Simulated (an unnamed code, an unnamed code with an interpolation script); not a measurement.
Rows from a G0W0 calculation on K2SnCl6 (Fm-3m) (unnamed code; G0W0 on PBEsol, plane waves, PAW; PAW set soft_1; 4×4×4 mesh, 1037 empty bands, screening to 150 eV, PAW set soft_1 files), in eV. Spin-orbit coupling is left out.

The database entry behind the starting cell is an old determination (1935), so it need not match the best structure at ambient conditions.

```
row  k  band  start       Σx  Σc at the solution      Vxc
  A  Γ    v7  1.470  -21.273               2.234  -17.705
  B  Γ    c3  8.454   -7.553              -3.914  -12.533
  C  Γ    c2  7.434   -4.295              -3.414   -8.395
  D  Γ    v4  1.583  -20.952               2.639  -16.763
  E  Γ    c1  4.430  -11.576              -3.103  -15.571
  F  Γ    v1  2.112  -21.434               2.703  -17.125
```

Give the quasiparticle energies and the shift of each level.

The quasiparticle equation reads E = start + Σx + Σc(E) − Vxc.

```csv
row,E (eV),shift (eV)
A,0.137,−1.334
B,9.520,+1.066
C,8.120,+0.686
D,0.034,−1.550
E,5.323,+0.892
F,0.506,−1.606
```

Limits: not at the basis limit; no spin-orbit coupling.

The run (unnamed code, G0W0, PBEsol, K2SnCl6, 9 atoms, k-mesh 4×4×4, cutoff 420 eV, 1037 empty bands, screening cutoff 150 eV, contour deformation) took 2.2 min on 1 × NVIDIA H100 80GB HBM3 (shared by up to 6 runs) with 2 threads of AMD EPYC 7R13 (Zen 3), shared host.

[Paths, hosts, dates, memory and timing lines, banners, echoed tables and standing remarks are left out of the program output.]

[Logs are printed without paths, hosts, clocks, repeated set-up lines and the standing remarks that a program may print on its own settings, such as how far it seeks lower states.]

[Runs of the session that timed out or met a known fault of the program may be left out.]

[Hosts, paths, dates, database ids (printed as entryN), source tags and the programs' standing remarks are cut or masked in the printed files.]
